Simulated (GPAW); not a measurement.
**Ge: what the settings do to the optical spectrum**

How far do the settings move the optical read-outs of Ge?

Program: GPAW 26.7.0. Level of theory: DFT, PBE, plane-wave PAW (GPAW data sets), scalar-relativistic, RPA, optical limit. Results are calculated unless marked as measured.

### 1. The starting structure

It takes space group Fd-3m (No. 227, cubic). The conventional cell has a = 5.658 Å, b = 5.658 Å, c = 5.658 Å, α = 90.00°, β = 90.00°, γ = 90.00°. Nearest to Ge lie 4 Ge at 2.45 Å.

Coordinates:

```cif
data_structure
_symmetry_space_group_name_H-M 'P 1'
_symmetry_Int_Tables_number 1
_cell_length_a 4.0007
_cell_length_b 4.0007
_cell_length_c 4.0007
_cell_angle_alpha 60.000
_cell_angle_beta 60.000
_cell_angle_gamma 60.000
_cell_volume 45.28
loop_
_atom_site_label
_atom_site_type_symbol
_atom_site_fract_x
_atom_site_fract_y
_atom_site_fract_z
_atom_site_occupancy
Ge1 Ge 0.75000 0.75000 0.75000 1
Ge2 Ge 0.50000 0.50000 0.50000 1
```

### 2. Bands for the response

At the fixed density, many empty bands are solved on the mesh of the response, since the spectrum sums over them.

This step: DFT, PBE, plane-wave PAW (GPAW data sets), scalar-relativistic, bands at fixed density (GPAW 26.7.0).

Input file nscf.py:

```python
from ase.dft.bandgap import bandgap
from gpaw import GPAW, FermiDirac

calc = GPAW('gs.gpw').fixed_density(kpts={'size': (13, 13, 13), 'gamma': True}, nbands=37, convergence={'bands': 31},
                                    occupations=FermiDirac(0.05), txt='nscf.txt')
print('gap (eV)', bandgap(calc, output=None)[0])
print('direct gap (eV)', bandgap(calc, direct=True, output=None)[0])
print('top band over the Fermi level (eV)', min(calc.get_eigenvalues(kpt=k)[30] for k in range(len(calc.get_ibz_k_points()))) - calc.get_fermi_level())
calc.write('full.gpw', mode='all')
```

Started as:

```sh
$ OMP_NUM_THREADS=1 python nscf.py
```

Numbers of over 12 decimals in the logs are rounded to 6 here.

The log of the run:

```text
Diagonalizing LCAO Hamiltonian
Converting LCAO to pw mode
convergence criteria:
- Maximum integral of absolute [eigenst]ate change: 4e-08 eV^2 / valence electron
maximum number of iterations: 150

SCF iterations
|iter     |      energy | eigst |  dens |
|iter:   1||             | +3.76 |       |
|iter:   2||             | +2.19 |       |
|iter:   3||             | +0.40 |       |
[...]
|iter:   9||             | -6.31 |       |
|iter:  10||             | -7.00 |       |
|iter:  11||             | -7.52c|       |
SCF steps: 11
  __  _  _
 | _ |_)|_||  |
 |__||  | ||/\| - 26.7.0

Versions:
  Python: 3.12.14
  ASE:    3.29.0
  Numpy:  2.5.5
  Scipy:  1.18.1
  Libxc:  7.0.0

Input parameters:
  mode=PW(ecut=550.0),
  convergence={'bands': 31},
  gpts=array([24, 24, 24]),
  kpts=MonkhorstPack(size=(13, 13, 13), gamma=True),
  maxiter=150,
  nbands=37,
  occupations=Occupations(name='fermi-dirac', width=0.05, fixmagmom=False),
  parallel={},
  xc=XC(name='PBE')

--- standard output ---
gap (eV) 0.090591
direct gap (eV) 0.090591
top band over the Fermi level (eV) 30.705961
```

Elapsed: 96 s, on 1 thread of Arm Neoverse V1, shared host; peak memory 0.22 GiB.

### 3. Dielectric function, RPA

Transitions between filled and empty bands, summed over the zone, give the optical response, so mesh, band count and broadening shape it.

The induced potential is part of this response.

This step: DFT, PBE, plane-wave PAW (GPAW data sets), scalar-relativistic, RPA, optical limit (GPAW 26.7.0).

Input file df.py:

```python
from gpaw.response.df import DielectricFunction

df = DielectricFunction('full.gpw', frequencies={'type': 'nonlinear', 'domega0': 0.03, 'omega2': 8},
                        ecut=70,
                        eta=0.12,
                        nbands=31,
                        rate=0.1,
                        txt='df.txt')
for direction in ['x']:
    df.get_dielectric_function(xc='RPA', direction=direction, filename=f'df_{direction}.csv')
```

Started as:

```sh
$ OMP_NUM_THREADS=1 python df.py
```

The log of the run:

```text
Using integrator: PointIntegrator
NonLinearFrequencyDescriptor(from 0.000 to 47.973 eV, 460 points)
Nonperiodic BCs:  [False False False]
Using integrator: PointIntegrator
NonLinearFrequencyDescriptor(from 0.000 to 47.973 eV, 460 points)
Nonperiodic BCs:  [False False False]
Using integrator: PointIntegrator

Calculating chi0 body with:
    Ground state adapter containing:
    Number of spins: 1
    Number of kpoints: 2197
    Number of irreducible kpoints: 84
    Number of completely occupied states: 1
    Number of partially occupied states: 5

[...]
Integral kind: spectral function wings

Calculating drude chi0 with:
    Number of frequency points:460
    Plasma frequency decay rate: 0.1 eV

    Ground state adapter containing:
    Number of spins: 1
    Number of kpoints: 2197
    Number of irreducible kpoints: 84
    Number of completely occupied states: 1
    Number of partially occupied states: 5

Symmetries of q_c:
    Direct symmetries (Uq -> q): 24
    Indirect symmetries (TUq -> q): 24
In total 48 allowed symmetries.

84 groups of equivalent kpoints. 96.176604% reduction.

Integral kind: intraband
Plasma frequency:
[[0.24+0.j 0.  -0.j 0.  +0.j]
 [0.  -0.j 0.24+0.j 0.  -0.j]
 [0.  -0.j 0.  -0.j 0.24+0.j]]
```

The job ended after 13 s (1 thread; peak memory 0.24 GiB).

The Im ε, E ∥ x has structure finer than the step of the table below, so its rows give means over 0.25 eV, whole bins alone (the curve runs from 0.305 to 14.0 eV). Peaks (eV: height): 1.591: 26.5, 3.807: 26.3, 4.470: 19.9.

Sum at mesh points, not converged in k. Im ε, E ∥ x against photon energy; means over each step:

```csv
photon energy (eV),"Im ε, E ∥ x"
0.50,5.84
0.75,3.02
1.00,6.19
1.25,8.57
1.50,20.0
1.75,17.1
2.00,13.9
2.25,11.9
2.50,13.1
2.75,13.7
3.00,16.4
3.25,19.1
3.50,18.5
3.75,24.3
4.00,18.0
4.25,17.1
4.50,18.2
4.75,11.6
5.00,9.86
5.25,8.41
5.50,6.34
5.75,5.71
6.00,6.98
6.25,6.70
6.50,3.55
6.75,2.77
7.00,2.65
7.25,2.60
7.50,2.20
7.75,2.06
8.00,2.40
8.25,2.05
8.50,1.84
8.75,1.60
9.00,1.66
9.25,1.30
9.50,1.12
9.75,1.42
10.00,1.25
10.25,1.02
10.50,0.932
10.75,0.901
11.00,0.919
11.25,0.826
11.50,0.720
11.75,0.703
12.00,0.592
12.25,0.573
12.50,0.576
12.75,0.537
13.00,0.484
13.25,0.461
13.50,0.465
13.75,0.368
```

### 4. Scissors of 2 eV

The gap is opened by hand; the transitions move up and the static response falls.

df.py: that of step 3 with these lines changed.

```diff
@@ -7,2 +7,3 @@
                         rate=0.1,
+                        eshift=2,
                         txt='df.txt')
```

Started as:

```sh
$ OMP_NUM_THREADS=1 python df.py
```

The log of the run:

```text
Using integrator: PointIntegrator
NonLinearFrequencyDescriptor(from 0.000 to 47.973 eV, 460 points)
Nonperiodic BCs:  [False False False]

--- standard output ---
[traceback left out]
AssertionError: A rigid energy shift cannot be applied to the conduction bands if there is no band gap
```

It took 1.2 s on 1 thread; peak memory 0.12 GiB.

The run ended with an error.

The program's message: “AssertionError: A rigid energy shift cannot be applied to the conduction bands if there is no band gap”

### 5. Scissors of 3 eV

df.py: that of step 4 with these lines changed.

```diff
@@ -7,3 +7,3 @@
                         rate=0.1,
-                        eshift=2,
+                        eshift=3,
                         txt='df.txt')
```

Started as:

```sh
$ OMP_NUM_THREADS=1 python df.py
```

The log of the run:

```text
Using integrator: PointIntegrator
NonLinearFrequencyDescriptor(from 0.000 to 47.973 eV, 460 points)
Nonperiodic BCs:  [False False False]

--- standard output ---
[traceback left out]
AssertionError: A rigid energy shift cannot be applied to the conduction bands if there is no band gap
```

Run time: 1.3 s. Hardware: 1 thread; peak memory 0.12 GiB.

The run ended with an error.

The program's message: “AssertionError: A rigid energy shift cannot be applied to the conduction bands if there is no band gap”

### 6. ALDA kernel

The adiabatic LDA kernel adds short-range exchange and correlation to the response; in crystals it binds no excitons.

This step: DFT, PBE, plane-wave PAW (GPAW data sets), scalar-relativistic, linear-response TDDFT with the ALDA kernel, optical limit (GPAW 26.7.0).

df.py: that of step 5 with these lines changed.

```diff
@@ -7,5 +7,4 @@
                         rate=0.1,
-                        eshift=3,
                         txt='df.txt')
 for direction in ['x']:
-    df.get_dielectric_function(xc='RPA', direction=direction, filename=f'df_{direction}.csv')
+    df.get_dielectric_function(xc='ALDA', direction=direction, filename=f'df_{direction}.csv')
```

Started as:

```sh
$ OMP_NUM_THREADS=1 python df.py
```

The log of the run:

```text
Using integrator: PointIntegrator
NonLinearFrequencyDescriptor(from 0.000 to 47.973 eV, 460 points)
Nonperiodic BCs:  [False False False]
Using integrator: PointIntegrator
NonLinearFrequencyDescriptor(from 0.000 to 47.973 eV, 460 points)
Nonperiodic BCs:  [False False False]
Using integrator: PointIntegrator

Calculating chi0 body with:
    Ground state adapter containing:
    Number of spins: 1
    Number of kpoints: 2197
    Number of irreducible kpoints: 84
    Number of completely occupied states: 1
    Number of partially occupied states: 5

[...]
Integral kind: spectral function wings

Calculating drude chi0 with:
    Number of frequency points:460
    Plasma frequency decay rate: 0.1 eV

    Ground state adapter containing:
    Number of spins: 1
    Number of kpoints: 2197
    Number of irreducible kpoints: 84
    Number of completely occupied states: 1
    Number of partially occupied states: 5

Symmetries of q_c:
    Direct symmetries (Uq -> q): 24
    Indirect symmetries (TUq -> q): 24
In total 48 allowed symmetries.

84 groups of equivalent kpoints. 96.176604% reduction.

Integral kind: intraband
Plasma frequency:
[[0.24+0.j 0.  -0.j 0.  +0.j]
 [0.  -0.j 0.24+0.j 0.  -0.j]
 [0.  -0.j 0.  -0.j 0.24+0.j]]
```

Run time: 18 s. Hardware: 1 thread; peak memory 0.61 GiB.

The Im ε has structure finer than the step of the table below, so its rows give means over 0.25 eV, whole bins alone (the curve runs from 0.305 to 14.0 eV). Peaks (eV: height): base run 1.591: 26.5, 3.807: 26.3, 4.470: 19.9; ALDA kernel 1.591: 27.7, 3.764: 28.2, 4.425: 19.9.

The runs together. Table of Im ε by photon energy; means over each step:

```csv
photon energy (eV),base run,ALDA kernel
0.50,5.84,5.89
0.75,3.02,3.10
1.00,6.19,6.45
1.25,8.57,8.99
1.50,20.0,21.1
1.75,17.1,17.8
2.00,13.9,14.7
2.25,11.9,12.7
2.50,13.1,14.3
2.75,13.7,15.1
3.00,16.4,18.2
3.25,19.1,20.8
3.50,18.5,20.4
3.75,24.3,26.2
4.00,18.0,18.8
4.25,17.1,18.1
4.50,18.2,18.0
4.75,11.6,11.2
5.00,9.86,9.75
5.25,8.41,8.18
5.50,6.34,6.27
5.75,5.71,5.79
6.00,6.98,7.05
6.25,6.70,6.17
6.50,3.55,3.27
6.75,2.77,2.64
7.00,2.65,2.57
7.25,2.60,2.52
7.50,2.20,2.12
7.75,2.06,2.03
8.00,2.40,2.36
8.25,2.05,1.97
8.50,1.84,1.80
8.75,1.60,1.58
9.00,1.66,1.61
9.25,1.30,1.25
9.50,1.12,1.13
9.75,1.42,1.40
10.00,1.25,1.21
10.25,1.02,0.984
10.50,0.932,0.907
10.75,0.901,0.883
11.00,0.919,0.882
11.25,0.826,0.788
11.50,0.720,0.685
11.75,0.703,0.678
12.00,0.592,0.574
12.25,0.573,0.564
12.50,0.576,0.565
12.75,0.537,0.519
13.00,0.484,0.468
13.25,0.461,0.449
13.50,0.465,0.450
13.75,0.368,0.351
```

### 7. ALDA kernel with scissors of 0.5 eV

ALDA on top of RPA lets exchange and correlation respond too.

df.py: that of step 6 with these lines changed.

```diff
@@ -7,2 +7,3 @@
                         rate=0.1,
+                        eshift=0.5,
                         txt='df.txt')
```

Started as:

```sh
$ OMP_NUM_THREADS=1 python df.py
```

The log of the run:

```text
Using integrator: PointIntegrator
NonLinearFrequencyDescriptor(from 0.000 to 47.973 eV, 460 points)
Nonperiodic BCs:  [False False False]

--- standard output ---
[traceback left out]
AssertionError: A rigid energy shift cannot be applied to the conduction bands if there is no band gap
```

Wall time 1.2 s (1 thread); peak memory 0.12 GiB.

The run ended with an error.

The program's message: “AssertionError: A rigid energy shift cannot be applied to the conduction bands if there is no band gap”

### 8. ALDA kernel with scissors of 1 eV

df.py: that of step 7 with these lines changed.

```diff
@@ -7,3 +7,3 @@
                         rate=0.1,
-                        eshift=0.5,
+                        eshift=1,
                         txt='df.txt')
```

Started as:

```sh
$ OMP_NUM_THREADS=1 python df.py
```

The log of the run:

```text
Using integrator: PointIntegrator
NonLinearFrequencyDescriptor(from 0.000 to 47.973 eV, 460 points)
Nonperiodic BCs:  [False False False]

--- standard output ---
[traceback left out]
AssertionError: A rigid energy shift cannot be applied to the conduction bands if there is no band gap
```

It took 1.2 s on 1 thread; peak memory 0.12 GiB.

The run ended with an error.

The program's message: “AssertionError: A rigid energy shift cannot be applied to the conduction bands if there is no band gap”

### 9. Results

**Reading.** The carriers' damping of 0.1 eV is typed, not computed; it shapes the response at the lowest energies. The gap is so small that the smearing puts carriers across it; at a true gap they would be absent, and excitons are missing too. GPAW's carrier term has the form −ωp²/(ω + i·rate)², which damps like twice the rate and fails at low energy, so the curves leave the lowest energies out. In the base run the sum runs over mesh points 0.15 Å⁻¹ apart with no interpolation, so peaks are partly noise of the mesh, and the Drude plasma energy, a sum over the Fermi surface, isn't converged. Besides steps told in other documents, this task had 10 steps that the program refused or didn't finish; those not told in a step above aren't shown.

[Machine, clock and banner lines and Python warnings are left out of the logs.]

[Logs are printed without paths, hosts, clocks, repeated set-up lines and the standing remarks that a program may print on its own settings, such as how far it seeks lower states.]

[Hosts, paths, dates, database ids (printed as entryN), source tags and the programs' standing remarks are cut or masked in the printed files.]
